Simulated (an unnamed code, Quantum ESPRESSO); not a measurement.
# Equation of state of zinc blende BN

How stiff is zinc blende BN under hydrostatic load? Each row relaxes cell and atoms at a set pressure. The phase is followed to these pressures whether or not it stays the stable one.

Calculated with Quantum ESPRESSO 7.5, PBEsol, GBRV 1.5 ultrasoft potentials, cutoff 680 eV, Fermi–Dirac smearing 0.02 eV, k-mesh 13×13×13, no spin polarisation, no spin-orbit coupling.

Reference cell, relaxed at zero pressure with PBEsol (F-43m): a = 2.5504 Å, b = 2.5504 Å, c = 2.5504 Å, α = 60.00°, β = 60.00°, γ = 60.00°.

```
atom       x       y       z
   N  0.7500  0.7500  0.7500
   B  0.0000  0.0000  0.0000
```

```csv
V (Å³/atom),V/V0,P (GPa),E − E0 (meV/atom)
5.9272,1.0106,−4.000,0.7
5.7904,0.9872,5.046,1.3
5.6548,0.9641,15.040,10.0
5.5926,0.9535,19.992,16.9
5.4752,0.9335,30.051,35.4
```

V0 = 5.8652 Å³ an atom, where the residual pressure P0 is −0.021 GPa. **Question.** Fit the Birch–Murnaghan law and give the pressure and the energy at V = 5.7210 Å³ an atom, a row left out above.

With the Eulerian strain f = ½[(V0/V)^(2/3) − 1] and F = (P − P0)/[3f(1 + 2f)^(5/2)], the third-order law is the line F = B0 + (3/2) B0 (B′ − 4) f.

| f | F (GPa) |
| --- | --- |
| 0.02347 | 380.82 |
| 0.01612 | 382.31 |
| 0.01233 | 383.21 |
| 0.00430 | 384.77 |
| −0.00349 | 386.44 |

A straight line through the 5 rows: the means are 0.01055 for f and 383.51 for F, Σ(Δx)² = 0.0004373 and ΣΔxΔy = −0.09098, so the slope is −0.09098/0.0004373 = −208.06 and the intercept 383.51 − (−208.06)(0.01055) = 385.7.

Hence B0 = 385.7 GPa and B′ = 4 + (−208.1)/(1.5 × 385.7) = 3.64. For the withheld volume f = 0.00837, F = 383.96 GPa and P = 10.03 GPa. The run itself gives 10.02 GPa, so the estimate misses by 0.01 GPa, a rounding's worth.

Integrating the same law gives E − E0 = (9/2) B0 V0 f²[1 + (B′ − 4) f] + P0(V0 − V), with 1 GPa Å³ = 6.2415 meV: 4.4 meV an atom. The run itself gives 4.7 meV, so the estimate misses by 0.3 meV; the fitted rows themselves lie up to 0.8 meV off the law.

The same fit over all rows at other levels or in other programs gives B0 = 385 GPa with PBEsol (unnamed code).

Measured bulk modulus: 395 GPa (arxiv:cond-mat/0702656), against 386 GPa here (−2 %).

The calculation is for a static lattice, while measurements hold thermal and zero-point motion.

Wall times in the study that this comes from, which may hold more runs than are used here (PBEsol, BN, 2 atoms, k-mesh 13×13×13), on shared hosts:

| program | run | cutoff | hardware | runs | wall time |
| --- | --- | --- | --- | --- | --- |
| unnamed code | cell relaxation | 600 eV | 4 threads of Arm Neoverse V2 | 1 | 1.9 s |
| unnamed code | cell relaxation and bands | 600 eV | 4 threads of Arm Neoverse V2 | 7 | 1.5 to 2.7 s each |

[Logs are printed without paths, hosts, clocks, repeated set-up lines and the standing remarks that a program may print on its own settings, such as how far it seeks lower states.]
